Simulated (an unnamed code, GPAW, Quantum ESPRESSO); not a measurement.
# Monolayer H-TiS2: surface electronic structure

Wanted: the bands by layer, the work function or ionisation potential, and valence spectra of monolayer H-TiS2.

Main program and level: unnamed code, Quantum ESPRESSO 7.5 and GPAW 26.7.0; DFT, PBEsol, plane-wave PAW, default files, scalar-relativistic, in the first sound run; inputs show where later runs differ.

### 1. The starting structure

Symmetry: P6_3/mmc, No. 194, hexagonal system. The conventional cell has a = 3.348 Å, b = 3.348 Å, c = 12.959 Å, α = 90.00°, β = 90.00°, γ = 120.00°. Nearest to Ti lie 6 S at 2.45 Å. Nearest to S lie 3 Ti at 2.45 Å. Farther neighbours and most contacts between anions are not listed.

Structure file:

```cif
data_structure
_symmetry_space_group_name_H-M 'P6_3/mmc'
_symmetry_Int_Tables_number 194
_cell_length_a 3.3482
_cell_length_b 3.3482
_cell_length_c 12.9590
_cell_angle_alpha 90.000
_cell_angle_beta 90.000
_cell_angle_gamma 120.000
_cell_volume 125.81
loop_
_atom_site_label
_atom_site_type_symbol
_atom_site_symmetry_multiplicity
_atom_site_Wyckoff_symbol
_atom_site_fract_x
_atom_site_fract_y
_atom_site_fract_z
_atom_site_occupancy
Ti1 Ti 2 c 0.33333 0.66667 0.25000 1
S1 S 4 f 0.66667 0.33333 0.13384 1
```

### 2. The crystal that the slab is cut from

The crystal itself, as given and without relaxation, is the reference for what the surface changes.

The input, input.yaml:

```yaml
crystal:
  lattice:
    - [3.3481521352, 0.0, 0.0]
    - [-1.6740760676, 2.8995848048, 0.0]
    - [0.0, 0.0, 12.95902]
  atoms:
    - { symbol: Ti, position: [0.3333333333, 0.6666666667, 0.25] }
    - { symbol: Ti, position: [0.6666666667, 0.3333333333, 0.75] }
    - { symbol: S, position: [0.6666666667, 0.3333333333, 0.133844] }
    - { symbol: S, position: [0.3333333333, 0.6666666667, 0.866156] }
    - { symbol: S, position: [0.3333333333, 0.6666666667, 0.633844] }
    - { symbol: S, position: [0.6666666667, 0.3333333333, 0.366156] }
kpoints:
  mp_grid: { grid: [12, 12, 2] }
scf:
  occupations: { method: fermi_dirac, width: 0.02 }
  n_extra_bands: 4
hamiltonian:
  xc: pbesol
  pseudopotentials: { kind: paw }
output:
  forces: true
  stress: true
```

Command:

```
$ dft run input.yaml --threads 8 --pin off --max-ram 14336MiB --backend cpu --events-out ev --progress --plain --runs-dir out
```

Numbers of over 12 decimals in the logs are rounded to 6 here.

Log:

```text
scf.n_extra_bands = 4 over 24 filled bands (N_el = 48.0): the run solves 28 bands
Engine: dft, x86_64-unknown-linux-gnu
Pseudopotentials: kind: paw
Pseudopotential: Ti, paw, valence charge 12, recommended cutoff 420 eV (normal), Ti.paw
Pseudopotential: S, paw, valence charge 6, recommended cutoff 420 eV (normal), S.paw
Functional definition: PBEsol
  exchange = pbesol_x
  correlation = pbesol_c
Crystal: 6 atoms, lattice volume = 125.809 Å³
Basis set: ecut = 420 eV, 2527 PW (Γ), exchange–correlation on 48×48×180 points (8 copies of the dense FFT grid, shifted against one another)
Bands: 28, of which v1, the nominal top of the filled ones, is band 24 counted from 1 (23 counted from 0)
Symmetry: 24 space group operations
Space group: P63/mmc (ITA 194), of the structure as read, at distance tolerance 5.0e-5 Å
k-points: 38 of 288
Non-local potential: Ti, projectors of the file, l = 0: 3, l = 1: 2, l = 2: 3, l = 3: 1
Non-local potential: S, projectors of the file, l = 0: 2, l = 1: 2, l = 2: 2
PAW form: soft (Blöchl's): semilocal exchange-correlation on the pseudo side does not see the compensation charge
PAW frozen core: Ti, regenerated for the run's functional, and the local potential with it (the file was generated under x = pbe(κ = 0.804, μ = 0.219515), c = pbe(β = 0.066725))
PAW frozen core: S, regenerated for the run's functional, and the local potential with it (the file was generated under x = pbe(κ = 0.804, μ = 0.219515), c = pbe(β = 0.066725))
PAW one-centre angular grid: Ti, 590 points (default); XC on 64 Gauss nodes
PAW one-centre angular grid: S, 110 points (default); XC on 64 Gauss nodes
Initial density: superposition of atomic densities (neutral atoms: chi_scale 0, normalization atom), corrected by the library's trained network
Initial wavefunctions: pseudopotential atomic-orbital guess
Functional: x = pbesol(κ = 0.804, μ = 0.123457), c = pbesol(β = 0.046)
SCF iter   1: F=—  HF=-8494.511017 eV  |F-HF|=—  |Δ(HF+E_count)|=         —  Δρ=5.81e-3  dr2=2.69e-2  ethr=1.77e-3  ⟨swp⟩=6.0  Hψ=4747  notcnv=0
preconditioner: auto → Resta (q_TF=auto, 2.324 Å⁻¹)  ε∞=10.1  [insulator: Δε(μ)=0.159 eV  Ē_g=6.222 eV  σ=0.020 eV  W_gap=0.96  n_scr=26 (ndim 8)  ℏωp=18.7 eV  f_vac=0.054  D(μ)=0.12/eV (n_scr^D=0)  ε∞_Penn≈10.1]
SCF iter   2: F=—  HF=-8494.510713 eV  |F-HF|=—  |Δ(HF+E_count)|=   3.05e-4  Δρ=3.30e-3  dr2=9.27e-3  ethr=5.61e-5  ⟨swp⟩=2.8  Hψ=2007  notcnv=0
preconditioner: auto → LDOS  [insulator: Δε(μ)=0.134 eV  Ē_g=6.194 eV  σ=0.020 eV  W_gap=0.93  n_scr=26 (ndim 8)  ℏωp=18.7 eV  f_vac=0.054  D(μ)=0.21/eV (n_scr^D=2)  ε∞_Penn≈10.1  β→1.0]
SCF iter   3: F=—  HF=-8494.512973 eV  |F-HF|=—  |Δ(HF+E_count)|=   2.26e-3  Δρ=2.78e-3  dr2=1.79e-2  ethr=1.93e-5  ⟨swp⟩=2.5  Hψ=1853  notcnv=0
SCF iter   4: F=—  HF=-8494.510739 eV  |F-HF|=—  |Δ(HF+E_count)|=   2.23e-3  Δρ=2.19e-4  dr2=6.56e-5  ethr=1.93e-5  ⟨swp⟩=2.1  Hψ=1656  notcnv=0
SCF iter   5: F=—  HF=-8494.510830 eV  |F-HF|=—  |Δ(HF+E_count)|=   9.18e-5  Δρ=8.88e-5  dr2=1.90e-5  ethr=1.37e-7  ⟨swp⟩=2.0  Hψ=1668  notcnv=0
SCF iter   6: F=—  HF=-8494.510829 eV  |F-HF|=—  |Δ(HF+E_count)|=   9.61e-7  Δρ=2.50e-5  dr2=1.44e-6  ethr=3.96e-8  ⟨swp⟩=2.0  Hψ=1520  notcnv=0
SCF iter   7: F=-8494.510829 eV  HF=-8494.510829 eV  |F-HF|=1.71e-8  |Δ(HF+E_count)|=   3.08e-7  Δρ=7.99e-6  dr2=7.40e-8  ethr=2.08e-10  ⟨swp⟩=3.2  Hψ=4630  notcnv=0
SCF 1 converged in 7 iterations: F = -8494.510829 eV  dr2 = 7.40e-8
  greatest PAW one-centre occupation: 0.999 electrons in one spin orbital (limit 2), on the Ti atom at site 1 (counted from 0), in its partial waves of l = 0
SCF converged after 7 iterations
Free energy (F): -8494.510829 eV
Harris-Foulkes:  -8494.510829 eV  (|F-HF|=1.71e-8)
Internal energy: -8494.510469 eV  (E = F + TS)
E sigma→0 (E₀):  -8494.510649 eV
Entropy (-TS):   -0.000361 eV (-0.060 meV/atom)
Fermi energy:    6.276279 eV
--- Per-component energies (eV) ---
  E_band       = -481.734594
  E_kinetic    = 968.105991
  E_local      = -3785.285695  (includes V_loc(G=0)·N_el)
  E_nonlocal   = 130.034352
  E_hartree    = 1577.570303
  E_xc         = -577.826069
  E_vxc        = -592.323868  (∫ρ·V_xc dr)
  E_paw        = -4379.464105  (= ΣΔE_a)
  E_vpaw       = -357.410898  (= ΣTr[D̂ρ^β])
  E_aug_tail   = 0.000253  (compensation charges beyond the density's cutoff)
  E_ewald      = -2428.172065
  E_core_change = 0.526566  (= ΣΔE_core)
  E_smearing   = -0.000361  (= −TS)
  E_closure    = 0.000000  (closes the sum)
  Σ components = -8494.510829   (vs F -8494.510829, Δ=0.00e0)
--- Forces (eV/Å), atoms counted from 1 ---
  atom   1  Ti     0.00000000    -0.00000000     0.00000000
  atom   2  Ti     0.00000000     0.00000000     0.00000000
  atom   3  S      0.00000000    -0.00000000     0.22694193
  atom   4  S     -0.00000000     0.00000000    -0.22694193
  atom   5  S      0.00000000     0.00000000     0.22694193
  atom   6  S     -0.00000000    -0.00000000    -0.22694193
  max |Σ_I F_I| component: 5.55e-17 eV/Å
--- Stress (GPa, compression-positive) ---
       -3.723783       0.000000       0.000000
        0.000000      -3.723783       0.000000
        0.000000       0.000000      -2.310007
  P = ⅓ Tr σ = -3.2525 GPa (-32.525 kbar)
```

It took 1.1 s on 8 threads of Intel Xeon at 2.60GHz (Ice Lake), shared host; peak memory 0.64 GiB; 6.6 s of CPU time.

In the SCF lines HF is the Harris–Foulkes energy and dr2 the Hartree energy of the density residual, in eV; the loop may stop once dr2 is under the threshold and the program's other checks hold. Hψ counts applications of the Hamiltonian.

This step gave:

```yaml
free_energy: -8494.5108 eV
energy_at_zero_smearing: -8494.5106 eV
fermi_energy: 6.276 eV
gap_by_band_count: 0.1383 eV
symmetry_operations: 24
pressure: -3.253 GPa
```

At this lattice the functional leaves a pressure of -3.3 GPa, which narrows the bands against the functional's own equilibrium.

The run ends at a pressure of -3.25 GPa, with forces up to 0.23 eV/Å.

### 3. Relaxation

System of this step: TiS2. The cell holds 3 atoms: 2 S and 1 Ti. Its edges and angles: a = 3.348 Å, b = 3.348 Å, c = 18.011 Å, α = 90.0°, β = 90.0°, γ = 120.0°. It derives from TiS2. How the cell was made: sheets cut from a layered crystal; 1 sheet. Regions: L1, 1 atom (1 S); L2, 1 atom (1 Ti); L3, 1 atom (1 S). Vacuum lies along c.

Levels and vacuum steps follow bond lengths, so the atoms are relaxed first. A dispersion term is on.

The input, input.yaml:

```yaml
crystal:
  lattice:
    - [3.348152135, 0.0, 0.0]
    - [-1.674076068, 2.899584805, 0.0]
    - [0.0, 0.0, 18.0105358542]
  atoms:
    - { symbol: S, position: [0.666666667, 0.333333333, 0.583577076] }
    - { symbol: Ti, position: [0.333333333, 0.666666667, 0.5] }
    - { symbol: S, position: [0.666666667, 0.333333333, 0.416422924] }
kpoints:
  mp_grid: { grid: [6, 6, 1] }
scf:
  occupations: { method: fermi_dirac, width: 0.02 }
  n_extra_bands: 8
hamiltonian:
  xc: pbesol
  pseudopotentials: { kind: paw }
  dispersion: d3bj
output:
  forces: true
  write_potential: true
  volumetric_format: []
relax:
  f_tol: 0.03
  max_steps: 45
```

Log:

```text
[...]
Crystal: 3 atoms, lattice volume = 174.851 Å³
Basis set: ecut = 420 eV, 3481 PW (Γ), exchange–correlation on 48×48×250 points (8 copies of the dense FFT grid, shifted against one another)
Bands: 20, of which v1, the nominal top of the filled ones, is band 12 counted from 1 (11 counted from 0)
Symmetry: 12 space group operations
[...]
k-points: 7 of 36 (time reversal used)
[...]
SCF iter   1: F=—  HF=-4247.853660 eV  |F-HF|=—  |Δ(HF+E_count)|=         —  Δρ=3.48e-3  dr2=1.64e-2  ethr=1.77e-3  ⟨swp⟩=8.4  Hψ=855  notcnv=0  defer=1
[...]
SCF iter   6: F=-4247.855246 eV  HF=-4247.855245 eV  |F-HF|=1.00e-6  |Δ(HF+E_count)|=   2.63e-5  Δρ=3.12e-5  dr2=1.65e-6  ethr=9.38e-8  ⟨swp⟩=11.7  Hψ=1095  notcnv=0
SCF 1 converged in 6 iterations: F = -4247.855246 eV  dr2 = 1.65e-6
[...]
relax step   1: F+E_penalty+E_count = -4247.85524555 eV  Δ(F+E_penalty+E_count) = +0.000e0 eV  max|allowed force component| = 3.079e-1 eV/Å  Δτ_max = 0.0000 Å  (6 SCF iters, dr2 threshold 2.25e-5 eV, accepted)
[...]
iter 1 solved again at ethr=3.89e-5 eV; its pass at ethr=3.10e-3 eV (dr2=9.34e-3 eV) is discarded
[...]
SCF iter   5: F=-4247.859834 eV  HF=-4247.859835 eV  |F-HF|=1.08e-6  |Δ(HF+E_count)|=   1.94e-6  Δρ=3.19e-5  dr2=1.60e-6  ethr=2.47e-8  ⟨swp⟩=12.0  Hψ=1043  notcnv=0
SCF 2 converged in 5 iterations: F = -4247.859834 eV  dr2 = 1.60e-6
relax step   2: F+E_penalty+E_count = -4247.85983379 eV  Δ(F+E_penalty+E_count) = -4.588e-3 eV  max|allowed force component| = 1.572e-1 eV/Å  Δτ_max = 0.0294 Å  (5 SCF iters, dr2 threshold 5.92e-6 eV, accepted)
SCF iter   1: F=—  HF=-4247.861581 eV  |F-HF|=—  |Δ(HF+E_count)|=         —  Δρ=5.60e-4  dr2=1.15e-3  ethr=4.47e-5  ⟨swp⟩=2.9  Hψ=339  notcnv=0  defer=21
[...]
SCF iter   4: F=-4247.861348 eV  HF=-4247.861349 eV  |F-HF|=7.94e-7  |Δ(HF+E_count)|=   5.91e-6  Δρ=2.40e-5  dr2=1.26e-6  ethr=6.43e-9  ⟨swp⟩=10.7  Hψ=1032  notcnv=0
SCF 3 converged in 4 iterations: F = -4247.861348 eV  dr2 = 1.26e-6
relax step   3: F+E_penalty+E_count = -4247.86134825 eV  Δ(F+E_penalty+E_count) = -1.514e-3 eV  max|allowed force component| = 2.149e-3 eV/Å  Δτ_max = 0.0096 Å  (4 SCF iters, dr2 threshold 1.54e-6 eV, accepted)
[...]
SCF iter   5: F=-4247.861349 eV  HF=-4247.861349 eV  |F-HF|=2.98e-9  |Δ(HF+E_count)|=   1.57e-8  Δρ=1.33e-6  dr2=4.19e-9  ethr=4.17e-10  ⟨swp⟩=9.7  Hψ=766  notcnv=0
SCF 4 converged in 5 iterations: F = -4247.861349 eV  dr2 = 4.19e-9
relax step   4: F+E_penalty+E_count = -4247.86134887 eV  Δ(F+E_penalty+E_count) = -6.208e-7 eV  max|allowed force component| = 1.828e-3 eV/Å  Δτ_max = 0.0000 Å  (5 SCF iters, accepted)
NSCF: frozen V_eff on 7 k-points
the band table was solved once a step of the walk had ended and its energy, with any forces and stress, was formed, with the checks that follow a solve (1140 applications of the Hamiltonian). They found nothing against the state; the energy, forces and stress were not computed again (output.eigenvalues in the input reference)
SCF converged after 5 iterations
Free energy (F): -4247.861349 eV
[...]
Internal energy: -4247.861349 eV  (E = F + TS)
E sigma→0 (E₀):  -4247.861349 eV
Fermi energy:    -1.917778 eV
[...]
--- Forces (eV/Å), atoms counted from 1 ---
  atom   1  S     -0.00000000     0.00000000     0.00182809
  atom   2  Ti    -0.00000000     0.00000000    -0.00000000
  atom   3  S     -0.00000000     0.00000000    -0.00182809
  max |Σ_I F_I| component: 3.89e-16 eV/Å
--- Band table (eV; the first three rows and the last of 7) ---
  k-point 0: bands = [... 8 lower, -3.5918, -2.6272, -2.5732, -2.5732, -0.4654, 0.9721, 0.9721, 1.2395, ... 4 higher]
  k-point 1: bands = [... 8 lower, -3.5879, -3.4041, -3.0086, -2.3095, -0.8403, 0.8240, 0.8734, 0.9125, ... 4 higher]
  k-point 2: bands = [... 8 lower, -4.9438, -3.6577, -3.0325, -2.5088, -1.5376, 0.4736, 0.7641, 1.4424, ... 4 higher]
  k-point 6: bands = [... 8 lower, -5.4395, -4.7739, -4.2278, -2.7083, -0.9795, -0.0370, 1.2683, 1.5312, ... 4 higher]
--- Relaxed structure (4 steps of the walk, 4 accepted, 0 SCFs on fresh bases) ---
  F+E_penalty+E_count = -4247.86134887 eV   max|allowed force component| = 1.828e-3 eV/Å
  atoms:
    - { symbol: S, position: [0.666667, 0.333333, 0.582479] }
    - { symbol: Ti, position: [0.333333, 0.666667, 0.5] }
    - { symbol: S, position: [0.666667, 0.333333, 0.417521] }
```

It took 1.4 s on 8 threads; peak memory 0.55 GiB.

The steps of the relaxation:

```
step  energy less that of the first step (eV)  largest force component (eV/Å)
   1                                   0.0000                          0.3079
   2                                  -0.0046                          0.1572
   3                                  -0.0061                          0.0021
   4                                  -0.0061                          0.0018
```

Forces are held to the 12 operations that the run works with; a distortion that breaks them can't arise in this run.

The atoms that moved most (Å):

```
atom     dx     dy      dz  length
  S3  0.000  0.000   0.020   0.020
  S1  0.000  0.000  -0.020   0.020
```

The relaxed structure:

```xyz
3
Lattice="3.3482 0.0000 0.0000 -1.6741 2.8996 0.0000 0.0000 0.0000 18.0105" Properties=species:S:1:pos:R:3
S     1.6741    0.9665   10.4908
Ti    0.0000    1.9331    9.0053
S     1.6741    0.9665    7.5198
```

A gap read on the k-mesh alone can miss the band edges.

Numbers from this step:

```
free energy                                                         : -4247.8613 eV
Fermi energy                                                        : -1.918 eV
symmetry operations                                                 : 12
gap on the k-mesh                                                   : 0.7075 eV
ionisation potential, upper face                                    : 6.796 eV
upper vacuum level less the lowest empty level (Kohn–Sham affinity) : 6.088 eV
ionisation potential, lower face                                    : 6.796 eV
```

The relaxation ends 2.0 meV an atom lower, with a largest force component of 0.0018 eV/Å.

### 4. Bands by layer

The main run: bands along the zone's path, the projected DOS and the planar potential.

The input, input.yaml:

```yaml
crystal:
  lattice:
    - [3.3481521352, 3.0e-10, 0.0]
    - [-1.6740760679, 2.8995848047, 0.0]
    - [0.0, 0.0, 18.0105358542]
  atoms:
    - { symbol: S, position: [0.6666666667, 0.3333333333, 0.5824786882] }
    - { symbol: Ti, position: [0.3333333333, 0.6666666667, 0.5] }
    - { symbol: S, position: [0.6666666667, 0.3333333333, 0.4175213118] }
kpoints:
  mp_grid: { grid: [12, 12, 1] }
scf:
  occupations: { method: fermi_dirac, width: 0.02 }
  n_extra_bands: 8
hamiltonian:
  xc: pbesol
  pseudopotentials: { kind: paw }
output:
  forces: true
  write_potential: true
  volumetric_format: []
  efg: { contact_densities: true }
  dos:
    projected: true
    de: 0.05
    e_range: [-30, 12]
    method: { smearing: { sigma: 0.12, scheme: gaussian } }
  eigenstates:
    kpoints:
      - [0.33333333, 0.33333333, 0.0]
      - [0.31666667, 0.31666667, 0.0]
      - [0.3, 0.3, 0.0]
      - [0.28333333, 0.28333333, 0.0]
      - [0.26666667, 0.26666667, 0.0]
      - [0.25, 0.25, 0.0]
      # [... 40 more points ...]
      - [0.36666667, 0.26666667, 0.0]
      - [0.35, 0.3, 0.0]
    e_range: [-8.0, 6.0]
    unfold:
      supercell_matrix: [[1, 0, 0], [0, 1, 0], [0, 0, 1]]
      layers:
        axis: 3
        edges: [0.195429, 0.438141, 0.466686, 0.533314, 0.561859, 0.80457]
```

Log:

```text
[...]
Crystal: 3 atoms, lattice volume = 174.851 Å³
Basis set: ecut = 420 eV, 3481 PW (Γ), exchange–correlation on 48×48×250 points (8 copies of the dense FFT grid, shifted against one another)
Bands: 20, of which v1, the nominal top of the filled ones, is band 12 counted from 1 (11 counted from 0)
Symmetry: 12 space group operations
[...]
k-points: 19 of 144 (time reversal used)
[...]
SCF iter   1: F=—  HF=-4247.227336 eV  |F-HF|=—  |Δ(HF+E_count)|=         —  Δρ=3.65e-3  dr2=1.93e-2  ethr=1.77e-3  ⟨swp⟩=8.4  Hψ=2392  notcnv=0  defer=1
[...]
SCF iter   8: F=-4247.228937 eV  HF=-4247.228937 eV  |F-HF|=1.16e-8  |Δ(HF+E_count)|=   8.97e-8  Δρ=3.29e-6  dr2=2.04e-8  ethr=4.17e-10  ⟨swp⟩=18.4  Hψ=3193  notcnv=0
SCF 1 converged in 8 iterations: F = -4247.228937 eV  dr2 = 2.04e-8
[...]
SCF converged after 8 iterations
Free energy (F): -4247.228937 eV
[...]
Internal energy: -4247.228937 eV  (E = F + TS)
E sigma→0 (E₀):  -4247.228937 eV
Fermi energy:    -1.919482 eV
[...]
--- Forces (eV/Å), atoms counted from 1 ---
  atom   1  S      0.00000000    -0.00000000     0.05922742
  atom   2  Ti    -0.00000000     0.00000000     0.00000000
  atom   3  S     -0.00000000    -0.00000000    -0.05922742
  max |Σ_I F_I| component: 7.40e-17 eV/Å
--- PAW observables at the nuclei: V_zz in 10²¹ V/m², potentials from the cell's mean, atoms counted from 1 ---
  atom   1  S  V_zz =    -4.988647   η = 0.0000   by run symmetry: allowed
            electrostatic potential = -1624.021431 V   contact ρ = 19703.074244 e/Å³
  atom   2  Ti V_zz =    -5.384454   η = 0.0000   by run symmetry: allowed
            electrostatic potential = -2515.302677 V   contact ρ = 56639.069319 e/Å³
  atom   3  S  V_zz =    -4.988647   η = 0.0000   by run symmetry: allowed
            electrostatic potential = -1624.021431 V   contact ρ = 19703.074244 e/Å³
--- Band table (eV; the first three rows and the last of 19) ---
  k-point 0: bands = [... 8 lower, -3.5942, -2.6288, -2.5749, -2.5749, -0.4659, 0.9707, 0.9707, 1.2372, ... 4 higher]
  k-point 1: bands = [... 8 lower, -3.5440, -3.0248, -2.7032, -2.3467, -0.5532, 0.8681, 1.0839, 1.0983, ... 4 higher]
  k-point 2: bands = [... 8 lower, -3.5895, -3.4064, -3.0102, -2.3111, -0.8413, 0.8227, 0.8716, 0.9102, ... 4 higher]
  k-point 18: bands = [... 8 lower, -5.4411, -4.7759, -4.2293, -2.7097, -0.9820, -0.0378, 1.2657, 1.5301, ... 4 higher]
```

Wall time 2.8 s (8 threads); peak memory 0.62 GiB.

Numbers from this step:

| Item | Value |
| --- | --- |
| free energy | -4247.2289 eV |
| Fermi energy | -1.919 eV |
| gap on the k-mesh | 0.6489 eV |
| zero of energy | valence-band maximum |
| share of occupied states in no projected shell | 0.011 of the occupied states in the window |
| ionisation potential, upper face | 6.744 eV |
| upper vacuum level less the lowest empty level (Kohn–Sham affinity) | 6.122 eV |
| ionisation potential, lower face | 6.744 eV |
| gap on the path | 0.622 eV |

(Part 1 of 6 ends here.)

[Logs are printed without paths, hosts, clocks, repeated set-up lines and the standing remarks that a program may print on its own settings, such as how far it seeks lower states.]

[Hosts, paths, dates, database ids (printed as entryN), source tags and the programs' standing remarks are cut or masked in the printed files.]

[Maps of the electrostatic potential energy from the unnamed code leave out the sawtooth potential of an applied field or a dipole correction, so their vacuum need not be flat; work functions include it.]
